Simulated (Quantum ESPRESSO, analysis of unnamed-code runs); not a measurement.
**LiCl (Fm-3m):V_Cl, the line between charges +1/0 (Quantum ESPRESSO)**

How strongly does a change of charge (+1/0) at V_Cl couple to the lattice of LiCl (Fm-3m)? Model: a cell of 54 host atoms with 1 Cl taken out.

Program: Quantum ESPRESSO 7.5. Level of theory: Quantum ESPRESSO plane-wave DFT, LDA, GBRV 1.5 LDA potentials; two charge states of a defect supercell and the line between their minima. Results are calculated unless marked as measured.

## (1) The starting structure

The cell holds 53 atoms: 27 Li and 26 Cl. Its edges and angles: a = 10.527 Å, b = 10.527 Å, c = 10.527 Å, α = 60.0°, β = 60.0°, γ = 60.0°. It derives from LiCl. Nearest the centre at fractional (0.500, 0.500, 0.500): Li34 at 2.45 Å, Li44 at 2.47 Å, Li46 at 2.48 Å, Li32 at 2.48 Å, Li50 at 2.48 Å, Li28 at 2.48 Å, Cl33 at 3.48 Å, Cl16 at 3.48 Å. The cell carries charge +1.

The host's cell was relaxed beforehand at this level; the supercell's shortest repeat is 10.5 Å, and it is sampled at the zone centre.

## (2) Relaxation at charge +1

Each charge is relaxed from slightly displaced atoms, without symmetry and at a held total moment; a net charge is offset by a uniform background.

Input file pw.in:

```
&CONTROL
  calculation = 'relax'
  prefix = 'pwscf'
  outdir = './tmp'
  pseudo_dir = './pseudo'
  tprnfor = .true.
  disk_io = 'low'
  nstep = 90
  forc_conv_thr = 0.00047
  etot_conv_thr = 0.0001
/
&SYSTEM
  ibrav = 0
  nat = 53
  ntyp = 2
  ecutwfc = 45
  ecutrho = 360
  nbnd = 139
  occupations = 'smearing'
  smearing = 'fd'
  degauss = 0.00073499
  tot_charge = 1
  nosym = .true.
/
&ELECTRONS
  conv_thr = 5d-08
  electron_maxstep = 100
  mixing_beta = 0.5
/
&IONS
  ion_dynamics = 'bfgs'
/
ATOMIC_SPECIES
Li     6.9400 li_lda_v1.4.uspp.F.UPF
Cl    35.4500 cl_lda_v1.4.uspp.F.UPF
CELL_PARAMETERS angstrom
   0.0000000000    7.4438478534    7.4438478534
   7.4438478534    0.0000000000    7.4438478534
   7.4438478534    7.4438478534    0.0000000000
ATOMIC_POSITIONS crystal
Li     0.0000235539   -0.0005759655    0.0005784443
Cl     0.1661067491    0.1652283303    0.1663103831
Li     0.0007938083   -0.0017856472    0.3352401751
Cl     0.1681449384    0.1659075533    0.4995088026
Li    -0.0010731689    0.0010142239    0.6658648616
Cl     0.1641506962    0.1682605016    0.8331405947
Li    -0.0012393288    0.3308614061   -0.0013592017
Cl     0.1658998344    0.5013134535    0.1648794841
Li    -0.0028820193    0.3311438632    0.3358386705
Cl     0.1672747201    0.4996202740    0.4992942130
Li     0.0000744206    0.3312871118    0.6656295317
Cl     0.1677368805    0.4973025337    0.8344009224
Li     0.0003358254    0.6651548357    0.0014462970
Cl     0.1669547716    0.8331737543    0.1666011566
Li     0.0026800851    0.6667247287    0.3308066774
Cl     0.1692116019    0.8310289069    0.4991867956
Li     0.0034298256    0.6647728606    0.6672678542
Cl     0.1685311205    0.8326309591    0.8316190362
Li     0.3341445822   -0.0009452870    0.0005648747
Cl     0.5000963340    0.1652088145    0.1694690806
Li     0.3327900883    0.0007997019    0.3329429733
Cl     0.5004148026    0.1658565122    0.4984178544
Li     0.3322481389   -0.0015818290    0.6700595829
Cl     0.4994449705    0.1632067972    0.8351919294
Li     0.3349684735    0.3342311876   -0.0018311817
Cl     0.4986043577    0.5006529299    0.1674029455
Li     0.3346891844    0.3311149748    0.3350475264
Li     0.3338728718    0.3325504319    0.6668376258
Cl     0.4990646930    0.5009120902    0.8320236983
Li     0.3356132001    0.6657028300    0.0000699820
Cl     0.5003553153    0.8322931514    0.1676581972
Li     0.3328556131    0.6683199530    0.3338001730
Cl     0.4999489872    0.8299824682    0.5007496032
Li     0.3341705258    0.6640160419    0.6652159268
Cl     0.5012584022    0.8303989366    0.8365983107
Li     0.6679990026   -0.0003388714   -0.0009184292
Cl     0.8340113483    0.1674041756    0.1655736842
Li     0.6650215852    0.0014855242    0.3328954682
Cl     0.8324971404    0.1680264579    0.4987113148
Li     0.6687046944   -0.0016496280    0.6665874378
Cl     0.8325283619    0.1672326290    0.8329473313
Li     0.6679051175    0.3328260362   -0.0035183352
Cl     0.8345716839    0.4952431134    0.1671343058
Li     0.6658372121    0.3357325226    0.3324590379
Cl     0.8329115380    0.5029389386    0.4973249395
Li     0.6648718003    0.3345762347    0.6683289305
Cl     0.8336187718    0.5019283093    0.8310828782
Li     0.6663627967    0.6653719755    0.0002007168
Cl     0.8339433175    0.8352564530    0.1634819553
Li     0.6678085497    0.6655516339    0.3341378663
Cl     0.8331393683    0.8323983841    0.4995356658
Li     0.6659783657    0.6667505993    0.6665987723
Cl     0.8355759097    0.8344238266    0.8294648923
K_POINTS gamma
```

On the command line:

```
> OMP_NUM_THREADS=1 mpirun -n 4 pw.x -in pw.in > pw.out
```

The program printed:

```text
[shortened: banners, details of potentials and solvers, and blank lines are left out]
     gamma-point specific algorithms are used
     bravais-lattice index     =            0
     lattice parameter (alat)  =      19.8935  a.u.
     unit-cell volume          =    5566.9723 (a.u.)^3
     number of atoms/cell      =           53
     number of atomic types    =            2
     number of electrons       =       262.00
     number of Kohn-Sham states=          139
     kinetic-energy cutoff     =      45.0000  Ry
     charge density cutoff     =     360.0000  Ry
     scf convergence threshold =      5.0E-08
     mixing beta               =       0.5000
     number of iterations used =            8  plain     mixing
     energy convergence thresh.=      1.0E-04
     force convergence thresh. =      4.7E-04
     Exchange-correlation=  SLA  PZ   NOGX NOGC
                           (   1   1   0   0   0   0   0)
     nstep                     =           90
     crystal axes: (cart. coord. in units of alat)
               a(1) = (   0.000000   0.707107   0.707107 )
               a(2) = (   0.707107   0.000000   0.707107 )
               a(3) = (   0.707107   0.707107   0.000000 )
     PseudoPot. # 1 for Li read from file:
     li_lda_v1.4.uspp.F.UPF
     Pseudo is Ultrasoft, Zval =  3.0
     PseudoPot. # 2 for Cl read from file:
     cl_lda_v1.4.uspp.F.UPF
     Pseudo is Ultrasoft + core correction, Zval =  7.0
[...]
atomic species   valence    mass     pseudopotential
     Li                3.00     6.94000     Li( 1.00)
     Cl                7.00    35.45000     Cl( 1.00)
     No symmetry found
     site n.     atom                  positions (alat units)
         1        Li     tau(   1) = (   0.0000018   0.0004257  -0.0003906  )
         2        Cl     tau(   2) = (   0.2344333   0.2350544   0.2342893  )
         3        Li     tau(   3) = (   0.2357880   0.2376119  -0.0007013  )
         4        Cl     tau(   4) = (   0.4705204   0.4721025   0.2362108  )
[...]
number of k points=     1  Fermi-Dirac smearing, width (Ry)=  0.0007
                       cart. coord. in units 2pi/alat
        k(    1) = (   0.0000000   0.0000000   0.0000000), wk =   2.0000000
     Dense  grid:   320795 G-vectors     FFT dimensions: ( 125, 125, 125)
     Smooth grid:   113597 G-vectors     FFT dimensions: (  90,  90,  90)
     starting charge     250.8295, renormalised to     262.0000
     Self-consistent Calculation
     iteration #  1     ecut=    45.00 Ry     beta= 0.50
     total energy              =   -1258.90720280 Ry
     estimated scf accuracy    <       0.44634199 Ry
     iteration #  2     ecut=    45.00 Ry     beta= 0.50
     total energy              =   -1258.86827224 Ry
     estimated scf accuracy    <       0.08458952 Ry
     iteration #  3     ecut=    45.00 Ry     beta= 0.50
     total energy              =   -1258.88561288 Ry
     estimated scf accuracy    <       0.00127832 Ry
[...]
estimated scf accuracy    <       0.00004592 Ry
     iteration #  6     ecut=    45.00 Ry     beta= 0.50
     total energy              =   -1258.88755956 Ry
     estimated scf accuracy    <       0.00000932 Ry
     iteration #  7     ecut=    45.00 Ry     beta= 0.50
     total energy              =   -1258.88756181 Ry
     estimated scf accuracy    <       0.00000024 Ry
     iteration #  8     ecut=    45.00 Ry     beta= 0.50
     End of self-consistent calculation
          k = 0.0000 0.0000 0.0000 ( 14238 PWs)   bands (ev):
   -40.7928 -40.7518 -40.7165 -40.7097 -40.6976 -40.6745 -40.0631 -40.0473
   -40.0363 -40.0340 -40.0327 -40.0262 -40.0248 -40.0190 -40.0189 -40.0136
   -40.0126 -40.0089 -40.0050 -39.9909 -39.9866 -39.9776 -39.9760 -39.9684
   -39.9642 -39.9333 -39.8582 -11.4730 -11.0971 -11.0603 -11.0547 -11.0505
[...]
the Fermi energy is     2.9864 ev
!    total energy              =   -1258.88756215 Ry
     estimated scf accuracy    <       0.00000003 Ry
     smearing contrib. (-TS)   =       0.00000000 Ry
     internal energy E=F+TS    =   -1258.88756215 Ry
     The total energy is F=E-TS. E is the sum of the following terms:
     one-electron contribution =    -274.04174276 Ry
     hartree contribution      =     201.53658151 Ry
     xc contribution           =    -333.52959147 Ry
     ewald contribution        =    -852.85280943 Ry
     convergence has been achieved in   8 iterations
     Forces acting on atoms (cartesian axes, Ry/au):
     atom    1 type  1   force =    -0.00030459    0.00042241    0.00011142
     atom    2 type  2   force =     0.00118710    0.00209481    0.00154504
     atom    3 type  1   force =    -0.00477894   -0.00575397   -0.00001685
     atom    4 type  2   force =     0.00064036   -0.00168985   -0.00165929
[...]
Total force =     0.102400     Total SCF correction =     0.000414
     BFGS Geometry Optimization
     Energy error            =      1.0E-02 Ry
     Gradient error          =      3.4E-02 Ry/Bohr
     number of scf cycles    =   1
     number of bfgs steps    =   0
     energy             new  =   -1258.8875621455 Ry
     new trust radius        =       0.0336557874 bohr
     new conv_thr            =       0.0000000500 Ry
ATOMIC_POSITIONS (crystal)
Li               0.0000533550       -0.0005978462        0.0005786722
Cl               0.1661939311        0.1652509840        0.1663721196
Li               0.0007585522       -0.0017515889        0.3348663859
Cl               0.1680031331        0.1659314009        0.4995304779
[...]
Self-consistent Calculation
[...]
k = 0.0000 0.0000 0.0000 ( 14238 PWs)   bands (ev):
[...]
the Fermi energy is     3.0308 ev
!    total energy              =   -1258.94700265 Ry
[...]
convergence has been achieved in   7 iterations
     Forces acting on atoms (cartesian axes, Ry/au):
[...]
Total force =     0.004186     Total SCF correction =     0.000053
[...]
number of scf cycles    =  14
     number of bfgs steps    =  13
     energy             old  =   -1258.9468748088 Ry
     energy             new  =   -1258.9470026487 Ry
     CASE: energy            _new < energy            _old
     new trust radius        =       0.0124057661 bohr
[...]
ATOMIC_POSITIONS (crystal)
[...]
Self-consistent Calculation
     iteration #  1     ecut=    45.00 Ry     beta= 0.50
     total energy              =   -1258.94704597 Ry
     estimated scf accuracy    <       0.00007191 Ry
     iteration #  2     ecut=    45.00 Ry     beta= 0.50
     total energy              =   -1258.94706799 Ry
     estimated scf accuracy    <       0.00000615 Ry
     iteration #  3     ecut=    45.00 Ry     beta= 0.50
     total energy              =   -1258.94706858 Ry
     estimated scf accuracy    <       0.00000084 Ry
[...]
estimated scf accuracy    <       0.00000001 Ry
     iteration #  6     ecut=    45.00 Ry     beta= 0.50
     total energy              =   -1258.94706909 Ry
     estimated scf accuracy    <          1.3E-09 Ry
     iteration #  7     ecut=    45.00 Ry     beta= 0.50
     total energy              =   -1258.94706909 Ry
     estimated scf accuracy    <          8.2E-10 Ry
     iteration #  8     ecut=    45.00 Ry     beta= 0.50
     End of self-consistent calculation
          k = 0.0000 0.0000 0.0000 ( 14238 PWs)   bands (ev):
   -40.2536 -40.2498 -40.2487 -40.2479 -40.2474 -40.2470 -40.1535 -40.1523
   -40.1515 -40.1512 -40.1508 -40.1507 -40.1504 -40.1498 -40.1497 -40.1488
   -40.1487 -40.1484 -40.0614 -40.0611 -40.0597 -40.0595 -40.0590 -40.0588
   -40.0585 -40.0582 -40.0086 -11.5014 -11.0384 -11.0381 -11.0375 -11.0026
[...]
the Fermi energy is     3.0316 ev
!    total energy              =   -1258.94706909 Ry
     estimated scf accuracy    <          1.3E-10 Ry
     smearing contrib. (-TS)   =       0.00000000 Ry
     internal energy E=F+TS    =   -1258.94706909 Ry
     The total energy is F=E-TS. E is the sum of the following terms:
     one-electron contribution =    -280.08202016 Ry
     hartree contribution      =     204.17877116 Ry
     xc contribution           =    -333.63009592 Ry
     ewald contribution        =    -849.41372417 Ry
     convergence has been achieved in   8 iterations
     Forces acting on atoms (cartesian axes, Ry/au):
     atom    1 type  1   force =     0.00004530    0.00009035    0.00001279
     atom    2 type  2   force =     0.00000904    0.00009221    0.00022438
     atom    3 type  1   force =    -0.00003638    0.00003656    0.00007497
     atom    4 type  2   force =     0.00005000   -0.00002090    0.00006366
[...]
Total force =     0.001958     Total SCF correction =     0.000040
     Energy error            =      6.6E-05 Ry
     Gradient error          =      3.9E-04 Ry/Bohr
     bfgs converged in  15 scf cycles and  14 bfgs steps
     (criteria: energy <  1.0E-04 Ry, force <  4.7E-04 Ry/Bohr)
     End of BFGS Geometry Optimization
     Final energy             =   -1258.9470690941 Ry
Begin final coordinates
ATOMIC_POSITIONS (crystal)
Li               0.0001271685       -0.0004286896       -0.0003266054
Cl               0.1662727073        0.1657813008        0.1664896565
Li              -0.0001566837       -0.0003822801        0.3339608251
Cl               0.1666232261        0.1657389606        0.5005611530
[...]
End final coordinates
   JOB DONE.
```

Elapsed: 6.1 min, on 4 MPI ranks of Arm Neoverse V2, shared host; peak memory 1.8 GiB; 24 min of CPU time.

Relaxation path:

| step | energy less that of the first step (eV) |
| --- | --- |
| 0 | 0.0000 |
| 1 | -0.1351 |
| 2 | -0.2640 |
| 3 | -0.4224 |
| 4 | -0.5918 |
| 5 | -0.7133 |
| 6 | -0.7320 |
| 7 | -0.7531 |
| 8 | -0.7807 |
| 9 | -0.7987 |
| 10 | -0.8027 |
| 11 | -0.8052 |
| 12 | -0.8070 |
| 13 | -0.8087 |
| 14 | -0.8096 |

The atoms that moved most (Å):

| atom | dx | dy | dz | length |
| --- | --- | --- | --- | --- |
| Li34 | 0.271 | 0.004 | 0.008 | 0.271 |
| Li44 | -0.262 | 0.008 | -0.015 | 0.262 |
| Li28 | -0.004 | -0.002 | -0.251 | 0.251 |
| Li50 | -0.004 | -0.012 | 0.249 | 0.249 |
| Li32 | -0.020 | -0.246 | -0.007 | 0.247 |
| Li46 | -0.023 | 0.244 | 0.001 | 0.245 |
| Cl24 | 0.007 | -0.048 | 0.066 | 0.082 |
| Cl43 | 0.066 | -0.013 | -0.017 | 0.070 |

Levels next to the filling edge at the end (bands from 1, the run's own zero):

| spin | band | energy (eV) | filled by count |
| --- | --- | --- | --- |
| both | 127 | 1.991 | yes |
| both | 128 | 1.992 | yes |
| both | 129 | 2.158 | yes |
| both | 130 | 2.159 | yes |
| both | 131 | 2.160 | yes |
| both | 132 | 7.023 | no |
| both | 133 | 8.919 | no |
| both | 134 | 9.049 | no |
| both | 135 | 9.049 | no |
| both | 136 | 9.050 | no |

First to last step the energy falls by 0.810 eV; the largest move, 0.27 Å, is that of Li34.

## (3) Relaxation at charge 0

The state with one electron more starts from the ideal cell with other random displacements.

Input file pw.in:

```
&CONTROL
  calculation = 'relax'
  prefix = 'pwscf'
  outdir = './tmp'
  pseudo_dir = './pseudo'
  tprnfor = .true.
  disk_io = 'low'
  nstep = 90
  forc_conv_thr = 0.00047
  etot_conv_thr = 0.0001
/
&SYSTEM
  ibrav = 0
  nat = 53
  ntyp = 2
  ecutwfc = 45
  ecutrho = 360
  nbnd = 140
  occupations = 'smearing'
  smearing = 'fd'
  degauss = 0.00073499
  nspin = 2
  starting_magnetization(1) = 0.1667
  starting_magnetization(2) = 0.0714
  tot_magnetization = 1
  nosym = .true.
/
&ELECTRONS
  conv_thr = 5d-08
  electron_maxstep = 100
  mixing_beta = 0.3
/
&IONS
  ion_dynamics = 'bfgs'
/
ATOMIC_SPECIES
Li     6.9400 li_lda_v1.4.uspp.F.UPF
Cl    35.4500 cl_lda_v1.4.uspp.F.UPF
CELL_PARAMETERS angstrom
   0.0000000000    7.4438478534    7.4438478534
   7.4438478534    0.0000000000    7.4438478534
   7.4438478534    7.4438478534    0.0000000000
ATOMIC_POSITIONS crystal
Li    -0.0000458777    0.0007256196   -0.0020782128
Cl     0.1635736914    0.1693394523    0.1668296567
[... 25 atom lines left out ...]
Li     0.3344627016    0.3320377640    0.6670349055
[... 3 atom lines left out ...]
Li     0.3308557985    0.6667814201    0.3359058189
[... 1 atom line left out ...]
Li     0.3332697969    0.6668075830    0.6666224730
[... 9 atom lines left out ...]
Li     0.6650032755    0.3313358053    0.3342119886
[... 1 atom line left out ...]
Li     0.6663208164    0.3341134125    0.6672344759
[... 3 atom lines left out ...]
Li     0.6658754241    0.6667603228    0.3342606962
[... 2 atom lines left out ...]
Cl     0.8313807105    0.8348116080    0.8320759008
K_POINTS gamma
```

The program printed:

```text
[shortened: banners, details of potentials and solvers, and blank lines are left out]
[banner, memory and clock lines left out]
     gamma-point specific algorithms are used
     bravais-lattice index     =            0
     lattice parameter (alat)  =      19.8935  a.u.
     unit-cell volume          =    5566.9723 (a.u.)^3
     number of atoms/cell      =           53
     number of atomic types    =            2
     number of electrons       =       263.00 (up: 132.00, down: 131.00)
     number of Kohn-Sham states=          140
     kinetic-energy cutoff     =      45.0000  Ry
     charge density cutoff     =     360.0000  Ry
     scf convergence threshold =      5.0E-08
     mixing beta               =       0.3000
     number of iterations used =            8  plain     mixing
     energy convergence thresh.=      1.0E-04
     force convergence thresh. =      4.7E-04
     Exchange-correlation=  SLA  PZ   NOGX NOGC
                           (   1   1   0   0   0   0   0)
     nstep                     =           90
     crystal axes: (cart. coord. in units of alat)
               a(1) = (   0.000000   0.707107   0.707107 )
               a(2) = (   0.707107   0.000000   0.707107 )
               a(3) = (   0.707107   0.707107   0.000000 )
     PseudoPot. # 1 for Li read from file:
     li_lda_v1.4.uspp.F.UPF
     Pseudo is Ultrasoft, Zval =  3.0
     PseudoPot. # 2 for Cl read from file:
     cl_lda_v1.4.uspp.F.UPF
     Pseudo is Ultrasoft + core correction, Zval =  7.0
[...]
atomic species   valence    mass     pseudopotential
     Li                3.00     6.94000     Li( 1.00)
[...]
number of bfgs steps    =  12
     energy             old  =   -1258.4643542353 Ry
     energy             new  =   -1258.4643671664 Ry
     CASE: energy            _new < energy            _old
     new trust radius        =       0.0037818198 bohr
[...]
ATOMIC_POSITIONS (crystal)
Li              -0.0001948280        0.0006841834       -0.0006313507
[...]
Self-consistent Calculation
     iteration #  1     ecut=    45.00 Ry     beta= 0.30
     total energy              =   -1258.46438256 Ry
     estimated scf accuracy    <       0.00000563 Ry
     total magnetization       =     1.00 Bohr mag/cell
[...]
iteration #  8     ecut=    45.00 Ry     beta= 0.30
[...]
k = 0.0000 0.0000 0.0000 ( 14238 PWs)   bands (ev):
   -40.2092 -40.2074 -40.2056 -40.2050 -40.2044 -40.2040 -40.2034 -40.2030
[...]
k = 0.0000 0.0000 0.0000 ( 14238 PWs)   bands (ev):
   -40.2090 -40.2074 -40.2046 -40.2042 -40.2036 -40.2032 -40.2024 -40.2018
[...]
the spin up/dw Fermi energies are     7.6800    3.0359 ev
!    total energy              =   -1258.46438331 Ry
     estimated scf accuracy    <          3.2E-10 Ry
[...]
total magnetization       =     1.00 Bohr mag/cell
     absolute magnetization    =     1.02 Bohr mag/cell
     convergence has been achieved in   8 iterations
     Forces acting on atoms (cartesian axes, Ry/au):
     atom    1 type  1   force =    -0.00009182    0.00010338   -0.00017146
[...]
Total force =     0.001894     Total SCF correction =     0.000063
[...]
bfgs converged in  14 scf cycles and  13 bfgs steps
[...]
End of BFGS Geometry Optimization
     Final energy             =   -1258.4643833109 Ry
[...]
ATOMIC_POSITIONS (crystal)
Li              -0.0001948280        0.0006841834       -0.0006313507
```

Run time: 12 min. Hardware: 4 MPI ranks; peak memory 1.9 GiB; 47 min of CPU time.

(Part 1 of 2 ends here.)

[Logs are printed without paths, hosts, clocks, repeated set-up lines and the standing remarks that a program may print on its own settings, such as how far it seeks lower states.]

[Hosts, paths, dates, database ids (printed as entryN), source tags and the programs' standing remarks are cut or masked in the printed files.]
